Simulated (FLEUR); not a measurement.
# CrSe2: which magnetic order is lowest, part 2 of 3

Does CrSe2 prefer parallel or opposed moments?

FLEUR MaX-R8.1; PBE with U = 3.5 eV on Cr d; all-electron FLAPW, Dirac cores, scalar-relativistic bands.

So far, largest spin moment in the muffin-tin sphere (μB): step 2 (order 1, typed as ferro +) 3.04.

**3. Order 2, typed as antiferro q=(0,0,1/2) +-**

Reversing part of the moments tests the sign of the couplings between them.

The cell is doubled to 6 atoms to hold this order. The mesh is halved along the doubled vector, so that both cells sample the same points. The k list default-1 (kpts.xml, not shown) is a Γ-centred 8×8×2 mesh.

inp.xml reads:

```
<?xml version="1.0" encoding="UTF-8" standalone="no"?>
<fleurInput fleurInputVersion="0.39">
   <comment>
      CrSe2
   </comment>
   <calculationSetup>
      <cutoffs Kmax="3.6" Gmax="10.8" GmaxXC="10.8" numbands="0"/>
      <scfLoop itmax="120" minDistance="0.0001" maxIterBroyd="15" imix="Anderson" alpha="0.05" precondParam="0.0" spinf="2.0" sdNocoIR="T"/>
      <coreElectrons ctail="T" frcor="F" kcrel="0" coretail_lmax="0"/>
      <xcFunctional name="pbe" relativisticCorrections="F"/>
      <magnetism jspins="2"/>
      <soc l_soc="F" theta="0.0" phi="0.0" spav="F"/>
      <expertModes spex="0" secvar="F"/>
      <geometryOptimization l_f="F" forcealpha="1.0" forcemix="BFGS" epsdisp="0.00001" epsforce="0.00001"/>
      <ldaU l_linMix="F" mixParam="0.05" spinf="1.0"/>
   </calculationSetup>
   <cell>
      <bzIntegration valenceElectrons="92.0" mode="hist" fermiSmearingEnergy="0.00183747">
         <kPointListSelection listName="default-1"/>
         <xi:include xmlns:xi="http://www.w3.org/2001/XInclude" href="kpts.xml"> </xi:include>
      </bzIntegration>
      <xi:include xmlns:xi="http://www.w3.org/2001/XInclude" href="sym.xml"> </xi:include>
      <bulkLattice scale="1.0">
         <bravaisMatrix>
            <row-1>    6.6670781183330181     0.0000000000188973     0.0000000000000000</row-1>
            <row-2>   -3.3335390591665091     5.7738590194852479     0.0000000000000000</row-2>
            <row-3>    0.0000000000000000     0.0000000000000000    21.8188793613014802</row-3>
         </bravaisMatrix>
      </bulkLattice>
   </cell>
   <atomSpecies>
      <species name="Chromium (3.000" element="Cr" atomicNumber="24">
         <mtSphere radius="2.29" gridPoints="757" logIncrement="0.016"/>
         <atomicCutoffs lmax="8" lnonsphr="6"/>
         <electronConfig flipSpins="F">
            <coreConfig>(1s1/2) (2s1/2) (2p1/2) (2p3/2)</coreConfig>
            <valenceConfig>(3s1/2) (3p1/2) (3p3/2) (4s1/2) (3d3/2) (3d5/2)</valenceConfig>
            <stateOccupation state="(4s1/2)" spinUp="0.5" spinDown="0.5"/>
            <stateOccupation state="(3d3/2)" spinUp="1.0" spinDown="1.0"/>
            <stateOccupation state="(3d5/2)" spinUp="3.0" spinDown="0.0"/>
         </electronConfig>
         <energyParameters s="4" p="4" d="3" f="4"/>
         <ldaU l="2" U="3.5" J="0.0" l_amf="F"/>
         <lo type="SCLO" l="0" n="3" eDeriv="0"/>
         <lo type="SCLO" l="1" n="3" eDeriv="0"/>
      </species>
      <species name="Chromium (-3.000" element="Cr" atomicNumber="24">
         <mtSphere radius="2.29" gridPoints="757" logIncrement="0.016"/>
         <atomicCutoffs lmax="8" lnonsphr="6"/>
         <electronConfig flipSpins="F">
            <coreConfig>(1s1/2) (2s1/2) (2p1/2) (2p3/2)</coreConfig>
            <valenceConfig>(3s1/2) (3p1/2) (3p3/2) (4s1/2) (3d3/2) (3d5/2)</valenceConfig>
            <stateOccupation state="(4s1/2)" spinUp="0.5" spinDown="0.5"/>
            <stateOccupation state="(3d3/2)" spinUp="1.0" spinDown="1.0"/>
            <stateOccupation state="(3d5/2)" spinUp="0.0" spinDown="3.0"/>
         </electronConfig>
         <energyParameters s="4" p="4" d="3" f="4"/>
         <ldaU l="2" U="3.5" J="0.0" l_amf="F"/>
         <lo type="SCLO" l="0" n="3" eDeriv="0"/>
         <lo type="SCLO" l="1" n="3" eDeriv="0"/>
      </species>
      <species name="Selenium (Se)" element="Se" atomicNumber="34">
         <mtSphere radius="2.29" gridPoints="757" logIncrement="0.016"/>
         <atomicCutoffs lmax="8" lnonsphr="6"/>
         <electronConfig flipSpins="F">
            <coreConfig>(1s1/2) (2s1/2) (2p1/2) (2p3/2) (3s1/2) (3p1/2) (3p3/2)</coreConfig>
            <valenceConfig>(4s1/2) (3d3/2) (3d5/2) (4p1/2) (4p3/2)</valenceConfig>
            <stateOccupation state="(4p1/2)" spinUp="0.666667" spinDown="0.666667"/>
            <stateOccupation state="(4p3/2)" spinUp="1.333333" spinDown="1.333333"/>
         </electronConfig>
         <energyParameters s="4" p="4" d="3" f="4"/>
      </species>
   </atomSpecies>
   <atomGroups>
      <atomGroup species="Chromium (3.000">
         <relPos label="                   1">.0000000000 .0000000000 .0000000000</relPos>
         <force calculate="T" relaxXYZ="TTT"/>
      </atomGroup>
      <atomGroup species="Chromium (-3.000">
         <relPos label="                   2">.0000000000 .0000000000 1.000/2.000</relPos>
         <force calculate="T" relaxXYZ="TTT"/>
      </atomGroup>
      <atomGroup species="Selenium (Se)">
         <relPos label="                   3">-1.000/3.000 1.000/3.000 .3764255050</relPos>
         <relPos label="                   6">1.000/3.000 -1.000/3.000 -.3764255050</relPos>
         <force calculate="T" relaxXYZ="TTT"/>
      </atomGroup>
      <atomGroup species="Selenium (Se)">
         <relPos label="                   4">-1.000/3.000 1.000/3.000 -.1235744950</relPos>
         <relPos label="                   5">1.000/3.000 -1.000/3.000 .1235744950</relPos>
         <force calculate="T" relaxXYZ="TTT"/>
      </atomGroup>
   </atomGroups>
   <output dos="F" band="F" slice="F">
      <bandDOS minEnergy="-.5*Htr" maxEnergy="0.5*Htr" sigma="0.015" storeEVData="T"/>
      <plotting iplot="0" polar="F">
         <plot TwoD="T" vec1="  1.0  0.0  0.0" vec2="  0.0  1.0  0.0" vec3="  0.0  0.0  1.0" zero="  0.0  0.0  0.0" file="plot"/>
      </plotting>
      <moessbauerParams electricFieldGradient="F" isomerShift="F" coreHyperfine="F" valenceHyperfine="F"/>
   </output>
</fleurInput>
```

crystal.txt reads:

```
CrSe2
&input film=F cartesian=F /
3.52806580358  0.00000000001  0.00000000000
-1.76403290179  3.05539461212  0.00000000000
0.00000000000  0.00000000000  11.54605372560
1.8897261246
1.0 1.0 1.0

6
24 0.00000000000  0.00000000000  0.00000000000 : 3.000
24 0.00000000000  0.00000000000  0.50000000000 : -3.000
34 0.66666666667  0.33333333333  0.37642550500
34 0.66666666667  0.33333333333  0.87642550500
34 0.33333333333  0.66666666667  0.12357449500
34 0.33333333333  0.66666666667  0.62357449500

&kpt div1=8 div2=8 div3=2 gamma=T /
```

Command:

```bash
> OMP_NUM_THREADS=1 inpgen -f crystal.txt > inpgen.log  # inp.xml is then edited as shown
> OMP_NUM_THREADS=1 mpirun -n 4 fleur_MPI > fleur.log
```

What it wrote:

```text
[banner, memory and clock lines left out]
Welcome to FLEUR        (www.flapw.de)
      MaX-Release 8.1          (www.max-centre.eu)

 ========== k-point set info ==========
 Selected k-point list: default-1
 k-point list type: mesh
 8 x 8 x 2
 Number of k points: 20

 ------------Calculation Setup---------------------------
 Number of PE/node        :            4
 Number of OMP-threads    :            1
 k-points in parallel     :            4
 pe's per k-point         :            1
 No of k-point loops      :            5
 Eigenvalue solver        :       lapack
 Number of basis functions:          710
 Approximate size of matrices (H+S) per k-point:         0.008 GB
 no density matrix found ... skipping LDA+U
 Reset of history
 Iteration:     1   Distance:      23.38224388 me/bohr^3
 Iteration:     2   Distance:      20.08554485 me/bohr^3
 Iteration:     3   Distance:      12.07797441 me/bohr^3
 Iteration:     4   Distance:       9.24285318 me/bohr^3
 Iteration:     5   Distance:       7.12398634 me/bohr^3
 Iteration:     6   Distance:       3.47128101 me/bohr^3
 Iteration:     7   Distance:       3.18365456 me/bohr^3
 Iteration:     8   Distance:       2.24482281 me/bohr^3
 Iteration:     9   Distance:       1.00982303 me/bohr^3
 Iteration:    10   Distance:       0.48284241 me/bohr^3
 Iteration:    11   Distance:       0.27986918 me/bohr^3
 Iteration:    12   Distance:       0.21875043 me/bohr^3
 Iteration:    13   Distance:       0.07938397 me/bohr^3
 Iteration:    14   Distance:       0.05165695 me/bohr^3
 Iteration:    15   Distance:       0.05160006 me/bohr^3
 Iteration:    16   Distance:       0.03866476 me/bohr^3
 Iteration:    17   Distance:       0.03941301 me/bohr^3
 Iteration:    18   Distance:       0.04219553 me/bohr^3
 Iteration:    19   Distance:       0.01654889 me/bohr^3
 Iteration:    20   Distance:       0.01764200 me/bohr^3
 Iteration:    21   Distance:       0.00679050 me/bohr^3
 Iteration:    22   Distance:       0.00610310 me/bohr^3
 Iteration:    23   Distance:       0.00605561 me/bohr^3
 Iteration:    24   Distance:       0.00234150 me/bohr^3
 Iteration:    25   Distance:       0.00034900 me/bohr^3
 Iteration:    26   Distance:       0.00027300 me/bohr^3
 Iteration:    27   Distance:       0.00014954 me/bohr^3
 Iteration:    28   Distance:       0.00008303 me/bohr^3

 ********************************************************************
 Run finished successfully
 Stop message:
   all done
 ********************************************************************

--- out.xml (last complete iteration) ---
<iteration numberForCurrentRun="   28" overallNumber="   28">
         [... left out ...]
         <bandgap value="0.0000054376" units="eV"/>
         <sumValenceSingleParticleEnergies value="-84.7895282367" units="Htr"/>
         <FermiEnergy value="0.2135166183" units="Htr"/>
         <valenceDensity>
            <mtCharges spin="1">
               <mtCharge atomType="1" total="7.7923385" s="1.1403378" p="3.1324287" d="3.5054651" f="0.0117137"/>
               <mtCharge atomType="2" total="4.7239483" s="1.1043974" p="3.1129453" d="0.4892587" f="0.0140789"/>
               <mtCharge atomType="3" total="7.2138730" s="0.7830348" p="1.4273898" d="5.0005973" f="0.0022097"/>
               <mtCharge atomType="4" total="6.9668052" s="0.7839576" p="1.1704665" d="5.0040935" f="0.0062243"/>
            </mtCharges>
            <mtCharges spin="2">
               <mtCharge atomType="1" total="4.7239508" s="1.1043978" p="3.1129456" d="0.4892605" f="0.0140789"/>
               <mtCharge atomType="2" total="7.7923397" s="1.1403377" p="3.1324284" d="3.5054669" f="0.0117137"/>
               <mtCharge atomType="3" total="6.9668033" s="0.7839576" p="1.1704647" d="5.0040935" f="0.0062243"/>
               <mtCharge atomType="4" total="7.2138719" s="0.7830348" p="1.4273886" d="5.0005973" f="0.0022097"/>
            </mtCharges>
            <spinDependentCharge spin="1" total="46.0000027" interstitial="5.1223595" mtSpheres="40.8776432"/>
            <spinDependentCharge spin="2" total="45.9999973" interstitial="5.1223564" mtSpheres="40.8776408"/>
            <totalCharge value="92.0000000000"/>
         </valenceDensity>
         [... left out ...]
         <magneticMomentsInMTSpheres units="muBohr">
            <globalMagMoment atomType="1" vec="0.00000   0.00000   3.06839"/>
            <localMagMoment atomType="1" vec="0.00000   0.00000   3.06839"/>
            <globalMagMoment atomType="2" vec="0.00000   0.00000  -3.06839"/>
            <localMagMoment atomType="2" vec="0.00000   0.00000  -3.06839"/>
            <globalMagMoment atomType="3" vec="0.00000   0.00000   0.24707"/>
            <localMagMoment atomType="3" vec="0.00000   0.00000   0.24707"/>
            <globalMagMoment atomType="4" vec="0.00000   0.00000  -0.24707"/>
            <localMagMoment atomType="4" vec="0.00000   0.00000  -0.24707"/>
         </magneticMomentsInMTSpheres>
         [... left out ...]
         <totalEnergy value="   -11822.5637441090" units="Htr">
            <sumOfEigenvalues value="    -6848.5897595173">
               <coreElectrons value="-6763.8002312806"/>
               <valenceElectrons value="-84.7895282367"/>
            </sumOfEigenvalues>
            <densityCoulombPotentialIntegral value="-18343.3671461834"/>
            <densityEffectivePotentialIntegral value="-18928.5118053103"/>
            <chargeDenXCDenIntegral value="-449.9642944597"/>
            <FockExchangeEnergyValence value="0.0000000000"/>
            <FockExchangeEnergyCore value="0.0000000000"/>
         [... left out ...]
            <dftUCorrection value="-0.3539538753"/>
            <tkbTimesEntropy value="0.0006574441"/>
            <freeEnergy value="-11822.5644015531"/>
            <extrapolationTo0K value="-11822.5640728311"/>
         </totalEnergy>
         [... left out ...]
         <ldaUDensityMatrixConvergence>
            <distance spin="1" distance="0.000009"/>
            <distance spin="2" distance="0.000009"/>
         </ldaUDensityMatrixConvergence>
         <densityConvergence units="me/bohr^3">
            <chargeDensity spin="1" distance="0.0000504409"/>
            <chargeDensity spin="2" distance="0.0000537283"/>
            <overallChargeDensity distance="0.0000629921"/>
            <spinDensity distance="0.0000830302"/>
         </densityConvergence>
      </iteration>
```

Elapsed: 66 s, on 4 MPI ranks of Arm Neoverse V2, shared host; peak memory 0.37 GiB.

Spin moment in the muffin-tin sphere by atom:

```
atom  spin moment in the muffin-tin sphere (μB)
 Cr1                                       3.07
 Cr2                                      -3.07
 Se3                                       0.25
 Se4                                      -0.25
 Se5                                      -0.25
 Se6                                       0.25
```

Numbers from this step:

| Item | Value |
| --- | --- |
| free energy | -321708.3663 eV |
| program's band gap on this mesh (in a metal only a level spacing) | 5.44e-6 eV |
| magnetization | 0 μB |
| final state | antiferromagnetic |

It lies 4.63 meV a seeded atom over the first start, and its largest moment is 3.07 μB against 3.04 μB.

**4. Start 3: antiferro q=(0,1/2,0) +-**

Another pattern of signs weighs the neighbour shells otherwise.

The cell is doubled to 6 atoms to hold this order. The mesh is halved along the doubled vector, so that both cells sample the same points. The k list default-1 (kpts.xml, not shown) is a Γ-centred 8×4×4 mesh.

inp.xml: that of step 3 with these lines changed.

```diff
@@ -24,5 +24,5 @@
          <bravaisMatrix>
-            <row-1>    6.6670781183330181     0.0000000000188973     0.0000000000000000</row-1>
-            <row-2>   -3.3335390591665091     5.7738590194852479     0.0000000000000000</row-2>
-            <row-3>    0.0000000000000000     0.0000000000000000    21.8188793613014802</row-3>
+            <row-1>    6.6670781183708128     0.0000000000000000     0.0000000000000000</row-1>
+            <row-2>   -6.6670781183708128    11.5477180388949066     0.0000000000000000</row-2>
+            <row-3>    0.0000000000000000     0.0000000000000000    10.9094396806507401</row-3>
          </bravaisMatrix>
@@ -79,3 +79,3 @@
       <atomGroup species="Chromium (-3.000">
-         <relPos label="                   2">.0000000000 .0000000000 1.000/2.000</relPos>
+         <relPos label="                   2">.0000000000 1.000/2.000 .0000000000</relPos>
          <force calculate="T" relaxXYZ="TTT"/>
@@ -83,4 +83,4 @@
       <atomGroup species="Selenium (Se)">
-         <relPos label="                   3">-1.000/3.000 1.000/3.000 .3764255050</relPos>
-         <relPos label="                   6">1.000/3.000 -1.000/3.000 -.3764255050</relPos>
+         <relPos label="                   3">-1.000/3.000 1.000/6.000 -.2471489900</relPos>
+         <relPos label="                   6">1.000/3.000 -1.000/6.000 .2471489900</relPos>
          <force calculate="T" relaxXYZ="TTT"/>
@@ -88,4 +88,4 @@
       <atomGroup species="Selenium (Se)">
-         <relPos label="                   4">-1.000/3.000 1.000/3.000 -.1235744950</relPos>
-         <relPos label="                   5">1.000/3.000 -1.000/3.000 .1235744950</relPos>
+         <relPos label="                   4">-1.000/3.000 -1.000/3.000 -.2471489900</relPos>
+         <relPos label="                   5">1.000/3.000 1.000/3.000 .2471489900</relPos>
          <force calculate="T" relaxXYZ="TTT"/>
```

crystal.txt reads:

```
CrSe2
&input film=F cartesian=F /
3.52806580360  0.00000000000  0.00000000000
-3.52806580360  6.11078922420  0.00000000000
0.00000000000  0.00000000000  5.77302686280
1.8897261246
1.0 1.0 1.0

6
24 0.00000000000  0.00000000000  0.00000000000 : 3.000
24 0.00000000000  0.50000000000  0.00000000000 : -3.000
34 0.66666666500  0.16666666500  0.75285101000
34 0.66666666500  0.66666666500  0.75285101000
34 0.33333333500  0.33333333500  0.24714899000
34 0.33333333500  0.83333333500  0.24714899000

&kpt div1=8 div2=4 div3=4 gamma=T /
```

What it wrote:

```text
[banner, memory and clock lines left out]
Welcome to FLEUR        (www.flapw.de)
      MaX-Release 8.1          (www.max-centre.eu)

 ========== k-point set info ==========
 Selected k-point list: default-1
 k-point list type: mesh
 8 x 4 x 4
 Number of k points: 68

 [... set-up left out ...]
 no density matrix found ... skipping LDA+U
 Reset of history
 Iteration:     1   Distance:      23.63000962 me/bohr^3
 Iteration:     2   Distance:      19.18328151 me/bohr^3
 Iteration:     3   Distance:      11.74634395 me/bohr^3
 Iteration:     4   Distance:      10.45695872 me/bohr^3
[...]
[... left out ...]
            <freeEnergy value="-11822.5580539615"/>
            <extrapolationTo0K value="-11822.5575136230"/>
         </totalEnergy>
         [... left out ...]
         <ldaUDensityMatrixConvergence>
            <distance spin="1" distance="0.000010"/>
            <distance spin="2" distance="0.000009"/>
         </ldaUDensityMatrixConvergence>
         <densityConvergence units="me/bohr^3">
            <chargeDensity spin="1" distance="0.0000516693"/>
            <chargeDensity spin="2" distance="0.0000550601"/>
            <overallChargeDensity distance="0.0000961981"/>
            <spinDensity distance="0.0000463527"/>
         </densityConvergence>
      </iteration>
```

It took 3.4 min on 4 MPI ranks; peak memory 0.64 GiB; 14 min of CPU time.

Spin moment in the muffin-tin sphere by atom:

```
atom  spin moment in the muffin-tin sphere (μB)
 Cr1                                       2.97
 Cr2                                      -2.97
 Se3                                      -0.05
 Se4                                       0.05
 Se5                                       0.05
 Se6                                      -0.05
```

Numbers from this step:

```yaml
free_energy: -321708.1936 eV
program_s_band_gap_on_this_mesh_in_a_metal_only_a_level_spacing: 3.00e-8 eV
magnetization: 0 μB
final_state: antiferromagnetic
```

It lies 91.0 meV a seeded atom over the first start, and its largest moment is 2.97 μB against 3.04 μB.

(Part 2 of 3 ends here.)

[Logs and program files are shortened in this print: banners, set-up blocks, solver, clock and traceback lines can be left out without a mark of their own.]

[Logs are printed without paths, hosts, clocks, repeated set-up lines and the standing remarks that a program may print on its own settings, such as how far it seeks lower states.]

[Hosts, paths, dates, database ids (printed as entryN), source tags and the programs' standing remarks are cut or masked in the printed files.]

[Where a cell is said to come from a database of computed structures, the database is the Materials Project.]
